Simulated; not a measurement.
# Te2Mo (model structure): convergence and level of theory in optics

Settings are changed, step by step, from a base run on Te2Mo (model structure). The cell was made here by substitution or stacking, whether or not such a phase is known.

Main program and level: unnamed code; DFT, PBE, plane-wave PAW, default files, scalar-relativistic, independent-particle optical response without local fields.

## Step 1: Starting point

The cell holds 3 atoms: 2 Te and 1 Mo. Cell: a = 3.594 Å, b = 3.594 Å, c = 30.959 Å, α = 90.0°, β = 90.0°, γ = 120.0°. All Se replaced by Te in a single layer of MoSe2. Vacuum lies along c. The height across the vacuum is the one that the program set for its solve, not the one typed.

## Step 2: Relaxation

Spectra hang on bond lengths, so the cell is first brought to its minimum.

This step: DFT, PBE, plane-wave PAW, default files, scalar-relativistic, relaxation.

The input, input.yaml:

```yaml
crystal:
  lattice:
    - [3.59416559, 0.0, 0.0]
    - [-1.79708279, 3.1126387, 0.0]
    - [0.0, 0.0, 19.30763106]
  atoms:
    - { symbol: Te, position: [0.33333333, 0.66666667, 0.59269986] }
    - { symbol: Te, position: [0.33333333, 0.66666667, 0.40730014] }
    - { symbol: Mo, position: [0.0, 0.0, 0.50004769] }
  periodic: [true, true, false]
kpoints:
  mp_grid: { grid: [7, 7, 1] }
scf:
  occupations: { method: fermi_dirac, width: 0.05 }
hamiltonian:
  xc: pbe
  pseudopotentials: { kind: paw }
output:
  forces: true
  stress: true
relax:
  f_tol: 0.02
  max_steps: 50
  cell: {}
```

Run with:

```bash
$ dft run input.yaml --threads 4 --pin off --max-ram 8192MiB --backend cpu --events-out ev --progress --plain --runs-dir out
```

Numbers of over 12 decimals in the logs are rounded to 6 here.

What it wrote:

```text
[...]
F+E_penalty+E_count = -18916.72902803 eV   max|allowed force component| = 1.252e-3 eV/Å   (the final SCF, on the basis selected at the relaxed cell)
  cell:  # Å, volume = 338.8169 Å³
    - [3.554855, -2.855178281669757e-9, 0]
    - [-1.777428, 3.078595, 0]
    - [0, 0, 30.959259]
  atoms:
    - { symbol: Te, position: [0.333333, 0.666667, 0.370231] }
    - { symbol: Te, position: [0.333333, 0.666667, 0.253436] }
    - { symbol: Mo, position: [3.7025834042549356e-17, 4.52245736084286e-17, 0.311832] }
[key lines of the parts left out:]
SCF converged after 7 iterations
Free energy (F): -18916.729028 eV
Fermi energy:    -4.319060 eV
P = ½ c Tr σ = 0.0074 N/m
```

It took 8.2 s on 4 threads of Arm Neoverse V2, shared host; peak memory 0.61 GiB.

With the open boundary the program solves in a cell lengthened to 31.0 Å along the normal; volumes below are of that cell.

Step by step:

| step | energy less that of the first step (eV) | largest force component (eV/Å) | volume (Å³) |
| --- | --- | --- | --- |
| 1 | 0.0000 | 0.0600 | 346.35 |
| 2 | -0.0040 | 0.2477 | 336.80 |
| 3 | -0.0087 | 0.0146 | 338.65 |
| 4 | -0.0087 | 0.0013 | 338.82 |
| 5* | -0.0084 | 0.0013 | 338.82 |

Relaxation steps marked * repeat the geometry before them on a plane-wave basis chosen anew for their cell, so energy and pressure can jump there.

The run keeps the 6 symmetry operations that it works with, so distortions that break them were not tested.

| cell as run | before | after | change |
| --- | --- | --- | --- |
| a (Å) | 3.594 | 3.555 | -1.1 % |
| b (Å) | 3.594 | 3.555 | -1.1 % |

The atoms that moved most (Å, along periodic axes as changes of fractional coordinates times the final cell, across vacuum about the mean position):

| atom | dx | dy | dz | length |
| --- | --- | --- | --- | --- |
| Te1 | 0.000 | 0.000 | 0.018 | 0.018 |
| Te2 | 0.000 | 0.000 | -0.018 | 0.018 |

Final coordinates:

```xyz
3
Lattice="3.5549 0.0000 0.0000 -1.7774 3.0786 0.0000 0.0000 0.0000 30.9593" Properties=species:S:1:pos:R:3
Te    0.0000    2.0524   11.4621
Te    0.0000    2.0524    7.8462
Mo    0.0000    0.0000    9.6541
```

The relaxation ends with a largest force component of 0.0013 eV/Å.

## Step 3: Spectrum

With the density converged, the vertical transitions are summed over the zone.

This step: DFT, PBE, plane-wave PAW, default files, scalar-relativistic, independent-particle optical response without local fields.

The input, input.yaml:

```yaml
crystal:
  lattice:
    - [3.5548554621, -2.9e-09, 0.0]
    - [-1.7774277286, 3.0785951384, 0.0]
    - [0.0, 0.0, 18.62]
  atoms:
    - { symbol: Te, position: [0.3333333333, 0.6666666667, 0.5970966826] }
    - { symbol: Te, position: [0.3333333333, 0.6666666667, 0.4029033174] }
    - { symbol: Mo, position: [0.0, 0.0, 0.4999967597] }
kpoints:
  mp_grid: { grid: [7, 7, 1] }
scf:
  occupations: { method: fixed }
hamiltonian:
  xc: pbe
  pseudopotentials: { kind: paw }
output:
  optics:
    e_range: [0, 15]
    de: 0.05
    sigma: 0.2
    nscf_kmesh: { grid: [18, 18, 1] }
    bands: { spectra_wanted_up_to: 15 }
```

What it wrote:

```text
[...]
Crystal: 3 atoms, lattice volume = 203.777 Å³
Basis set: ecut = 420 eV, 3957 PW (Γ)
Bands: 28, of which v1, the nominal top of the filled ones, is band 23 counted from 1 (22 counted from 0)
[...]
k-points: 8 of 49 (time reversal used)
[...]
SCF 1 converged in 10 iterations: F = -18916.729089 eV  dr2 = 3.27e-12
[...]
SCF converged after 10 iterations
Free energy (F): -18916.729089 eV
[...]
Fermi energy:    1.307612 eV
[...]
(head of the table of spectra)
# eps_inf(xx yy zz) = 8.426919 8.426919 4.471037
# eps_inf_bands = all
# eps_inf_summed_bands(xx yy zz) = 8.383560 8.383560 4.430395
# eps_inf_completed(xx yy zz) = 8.426919 8.426919 4.471037
# k_sum = mesh_cells
# eps2_relative_error = 0.0005
# eps_inf_relative_error = 0.0037
# f_sum_n_eff(xx yy zz) = 26.796577 26.796577 27.064663 of n_electrons = 46.000000
# f_sum_n_eff_momentum_only(xx yy zz) = 18.721488 18.721488 18.866971
# n_bands = 71
# n_bands_set_by = photon_energy
# valid_up_to_ev = 20.885718
# evaluated_top_ev = 84.800000
# all_electron_strengths = true
# band_completion = completed
# lanczos_steps = 9
# wanted_up_to_ev = 15.000000
# change_inside_cells = 0.0016 (estimated)
```

Wall time 41 s (4 threads); peak memory 1.2 GiB.

Read-outs, printed or worked out from the files:

- static polarisability along x: 11.00 Å
- onset (0.5 % absorbance, or the direct gap if higher): 1.079 eV
- strongest absorbance peak: 4.867 eV
- peak absorbance: 21.79 %
- least direct gap on the mesh: 1.079 eV
- bands summed: 71
- spectra valid up to: 20.89 eV
- program's estimate of the k-sum error in Im epsilon: 0.05 %
- electrons in the f-sum: 26.80

The absorbance of the free sheet, E ∥ x or y has structure finer than the step of the table below, so its rows give means over 0.5 eV, whole bins alone (the curve runs from 0 to 15 eV). Peaks (eV: height): 1.80: 14.4, 2.95: 21.6, 4.85: 21.8, 8.45: 20.1.

The absorbance of the free sheet, E ∥ x or y by photon energy; means over each step:

| photon energy (eV) | absorbance of the free sheet, E ∥ x or y (%) |
| --- | --- |
| 0.5 | 0.00306 |
| 1.0 | 1.47 |
| 1.5 | 8.02 |
| 2.0 | 11.6 |
| 2.5 | 13.6 |
| 3.0 | 20.8 |
| 3.5 | 19.5 |
| 4.0 | 15.6 |
| 4.5 | 18.2 |
| 5.0 | 18.4 |
| 5.5 | 7.63 |
| 6.0 | 6.49 |
| 6.5 | 6.39 |
| 7.0 | 6.27 |
| 7.5 | 9.02 |
| 8.0 | 13.8 |
| 8.5 | 19.0 |
| 9.0 | 15.3 |
| 9.5 | 12.4 |
| 10.0 | 9.80 |
| 10.5 | 8.46 |
| 11.0 | 8.67 |
| 11.5 | 6.71 |
| 12.0 | 7.61 |
| 12.5 | 7.18 |
| 13.0 | 6.15 |
| 13.5 | 5.73 |
| 14.0 | 4.81 |
| 14.5 | 4.56 |

## Step 4: Sum at the mesh points, 18×18×1

How good is the plain sum over mesh points?

input.yaml: that of step 3 with these lines changed.

```diff
@@ -22,2 +22,3 @@
     nscf_kmesh: { grid: [18, 18, 1] }
+    kdotp_interpolation: "off"
     bands: { spectra_wanted_up_to: 15 }
```

What it wrote:

```text
[...]
Crystal: 3 atoms, lattice volume = 203.777 Å³
Basis set: ecut = 420 eV, 3957 PW (Γ)
Bands: 28, of which v1, the nominal top of the filled ones, is band 23 counted from 1 (22 counted from 0)
[...]
k-points: 8 of 49 (time reversal used)
[...]
SCF 1 converged in 10 iterations: F = -18916.729089 eV  dr2 = 3.27e-12
[...]
SCF converged after 10 iterations
Free energy (F): -18916.729089 eV
[...]
Fermi energy:    1.307612 eV
[...]
(head of the table of spectra)
# eps_inf(xx yy zz) = 8.427086 8.427086 4.470872
# eps_inf_bands = all
# eps_inf_summed_bands(xx yy zz) = 8.383727 8.383727 4.430229
# eps_inf_completed(xx yy zz) = 8.427086 8.427086 4.470872
# k_sum = mesh_points (output.optics.kdotp_interpolation: off)
# eps_inf_relative_error = 0.0015
# f_sum_n_eff(xx yy zz) = 26.795608 26.795608 27.048877 of n_electrons = 46.000000
# f_sum_n_eff_momentum_only(xx yy zz) = 18.721174 18.721174 18.864080
# n_bands = 71
# n_bands_set_by = photon_energy
# valid_up_to_ev = 20.913196
# evaluated_top_ev = 84.750000
# all_electron_strengths = true
# band_completion = completed
# lanczos_steps = 9
# wanted_up_to_ev = 15.000000
```

Elapsed: 23 s, on 4 threads; peak memory 0.86 GiB.

This step gave:

| Item | Value |
| --- | --- |
| spectra valid up to | 20.91 eV |

The sum runs over mesh points 0.11 Å⁻¹ apart with no interpolation, so peaks are partly noise of the mesh and static values carry its error.

The absorbance of the free sheet has structure finer than the step of the table below, so its rows give means over 0.5 eV, whole bins alone (the curve runs from 0 to 15 eV). Peaks (eV: height): base run 1.80: 14.4, 2.95: 21.6, 4.85: 21.8, 8.45: 20.1; sum at the mesh points, 18×18×1 1.80: 14.4, 3.00: 21.5, 4.90: 21.9, 8.55: 20.4, 11.05: 10.3, 12.35: 8.29.

The runs together. The absorbance of the free sheet by photon energy; means over each step:

| photon energy (eV) | base run (%) | sum at the mesh points, 18×18×1 (%) |
| --- | --- | --- |
| 0.5 | 0.00306 | 0.00350 |
| 1.0 | 1.47 | 1.48 |
| 1.5 | 8.02 | 8.02 |
| 2.0 | 11.6 | 11.6 |
| 2.5 | 13.6 | 13.7 |
| 3.0 | 20.8 | 20.9 |
| 3.5 | 19.5 | 19.4 |
| 4.0 | 15.6 | 15.6 |
| 4.5 | 18.2 | 18.1 |
| 5.0 | 18.4 | 18.5 |
| 5.5 | 7.63 | 7.56 |
| 6.0 | 6.49 | 6.36 |
| 6.5 | 6.39 | 6.60 |
| 7.0 | 6.27 | 6.07 |
| 7.5 | 9.02 | 9.17 |
| 8.0 | 13.8 | 13.8 |
| 8.5 | 19.0 | 19.2 |
| 9.0 | 15.3 | 15.1 |
| 9.5 | 12.4 | 12.3 |
| 10.0 | 9.80 | 10.1 |
| 10.5 | 8.46 | 7.81 |
| 11.0 | 8.67 | 9.50 |
| 11.5 | 6.71 | 6.13 |
| 12.0 | 7.61 | 7.52 |
| 12.5 | 7.18 | 7.41 |
| 13.0 | 6.15 | 6.12 |
| 13.5 | 5.73 | 5.66 |
| 14.0 | 4.81 | 4.86 |
| 14.5 | 4.56 | 4.55 |

The static polarisability stays at 11.0 Å and the least direct gap stays at 1.08 eV, in 56 % of the base run's time.

## Step 5: Norm-conserving files

The geometry of step 3 again, with the potentials and the cutoff changed.

Another family of potentials for the same physics.

This step: DFT, PBE, plane waves, norm-conserving files, scalar-relativistic, independent-particle optical response without local fields.

input.yaml: that of step 4 with these lines changed.

```diff
@@ -15,3 +15,3 @@
   xc: pbe
-  pseudopotentials: { kind: paw }
+  pseudopotentials: { kind: nc }
 output:
@@ -22,3 +22,2 @@
     nscf_kmesh: { grid: [18, 18, 1] }
-    kdotp_interpolation: "off"
     bands: { spectra_wanted_up_to: 15 }
```

The cutoff isn't typed and follows the default for these files.

What it wrote:

```text
[...]
Crystal: 3 atoms, lattice volume = 203.777 Å³
Basis set: ecut = 1120 eV, 17393 PW (Γ)
Bands: 28, of which v1, the nominal top of the filled ones, is band 23 counted from 1 (22 counted from 0)
[...]
k-points: 8 of 49 (time reversal used)
[...]
SCF 1 converged in 8 iterations: F = -7839.628575 eV  dr2 = 8.26e-8
[...]
SCF converged after 8 iterations
Free energy (F): -7839.628575 eV
[...]
Fermi energy:    1.356791 eV
[...]
(head of the table of spectra)
# eps_inf(xx yy zz) = 8.433120 8.433120 4.476530
# eps_inf_bands = all
# eps_inf_summed_bands(xx yy zz) = 8.389765 8.389765 4.435461
# eps_inf_completed(xx yy zz) = 8.433120 8.433120 4.476530
# k_sum = mesh_cells
# eps2_relative_error = 0.0005
# eps_inf_relative_error = 0.0038
# f_sum_n_eff(xx yy zz) = 27.595197 27.595197 27.690026 of n_electrons = 46.000000
# f_sum_n_eff_momentum_only(xx yy zz) = 31.177139 31.177139 31.218796
# n_bands = 74
# n_bands_set_by = photon_energy
# valid_up_to_ev = 21.278877
# evaluated_top_ev = 85.600000
# band_completion = completed
# lanczos_steps = 14
# wanted_up_to_ev = 15.000000
# change_inside_cells = 0.0016 (estimated)
```

Wall time 2.8 min (4 threads); peak memory 2.7 GiB; 11 min of CPU time.

Numbers from this step:

```
static polarisability along x : 11.01 Å
peak absorbance               : 21.80 %
bands summed                  : 74
spectra valid up to           : 21.28 eV
electrons in the f-sum        : 27.60
```

The absorbance of the free sheet has structure finer than the step of the table below, so its rows give means over 0.5 eV, whole bins alone (the curve runs from 0 to 15 eV). Peaks (eV: height): base run 1.80: 14.4, 2.95: 21.6, 4.85: 21.8, 8.45: 20.1; norm-conserving files 1.80: 14.4, 2.95: 21.6, 4.85: 21.8, 8.45: 20.1.

The runs together. Table of absorbance of the free sheet by photon energy; means over each step:

| photon energy (eV) | base run (%) | norm-conserving files (%) |
| --- | --- | --- |
| 0.5 | 0.00306 | 0.00307 |
| 1.0 | 1.47 | 1.48 |
| 1.5 | 8.02 | 8.02 |
| 2.0 | 11.6 | 11.6 |
| 2.5 | 13.6 | 13.6 |
| 3.0 | 20.8 | 20.8 |
| 3.5 | 19.5 | 19.6 |
| 4.0 | 15.6 | 15.6 |
| 4.5 | 18.2 | 18.2 |
| 5.0 | 18.4 | 18.4 |
| 5.5 | 7.63 | 7.66 |
| 6.0 | 6.49 | 6.50 |
| 6.5 | 6.39 | 6.42 |
| 7.0 | 6.27 | 6.25 |
| 7.5 | 9.02 | 9.07 |
| 8.0 | 13.8 | 13.8 |
| 8.5 | 19.0 | 19.0 |
| 9.0 | 15.3 | 15.4 |
| 9.5 | 12.4 | 12.4 |
| 10.0 | 9.80 | 9.77 |
| 10.5 | 8.46 | 8.49 |
| 11.0 | 8.67 | 8.67 |
| 11.5 | 6.71 | 6.72 |
| 12.0 | 7.61 | 7.61 |
| 12.5 | 7.18 | 7.19 |
| 13.0 | 6.15 | 6.15 |
| 13.5 | 5.73 | 5.74 |
| 14.0 | 4.81 | 4.81 |
| 14.5 | 4.56 | 4.56 |

The static polarisability stays at 11.0 Å, the least direct gap stays at 1.08 eV, the onset stays at 1.08 eV and the strongest peak stays at 4.87 eV, at 4.1 times the base run's time.

## Step 6: The ladder

Times are for 4 threads of Arm Neoverse V2, shared host. The series side by side:

| no. | run | static polarisability along x (Å) | least direct gap on the mesh (eV) | time | memory (GiB) |
| --- | --- | --- | --- | --- | --- |
| 1 | spectrum | 11.00 | 1.079 | 41 s | 1.2 |
| 2 | sum at the mesh points, 18×18×1 (k not converged) | 11.00 | 1.079 | 23 s | 0.86 |
| 3 | norm-conserving files | 11.01 | 1.079 | 2.8 min | 2.7 |

## Step 7: Results

| Property | Result |
| --- | --- |
| static polarisability along x | 11.0 Å |
| onset (0.5 % absorbance, or the direct gap if higher) | 1.08 eV |
| strongest absorbance peak | 4.87 eV |
| peak absorbance | 21.8 % |

What this shows: The static polarisability changes by under 1 % in “norm-conserving files” and “sum at the mesh points, 18×18×1”. Lines 0.2 eV wide carry a tail of absorption under the direct gap, past the threshold already at 0.92 eV. Excitons and phonon-assisted transitions are missing, and so are local fields; PBE gaps are as a rule too small, which pulls the onset down and the polarisability up. In the base run ε includes the program's bounded estimate of what the bands above those summed add. Spin-orbit coupling is left out although heavy atoms are present. In the base run the cell is 18.6 Å high, and the in-plane polarisability is (ε − 1) times that height over 4π; a run in another cell uses its own height.

[Logs are printed without paths, hosts, clocks, repeated set-up lines and the standing remarks that a program may print on its own settings, such as how far it seeks lower states.]

[Hosts, paths, dates, database ids (printed as entryN), source tags and the programs' standing remarks are cut or masked in the printed files.]
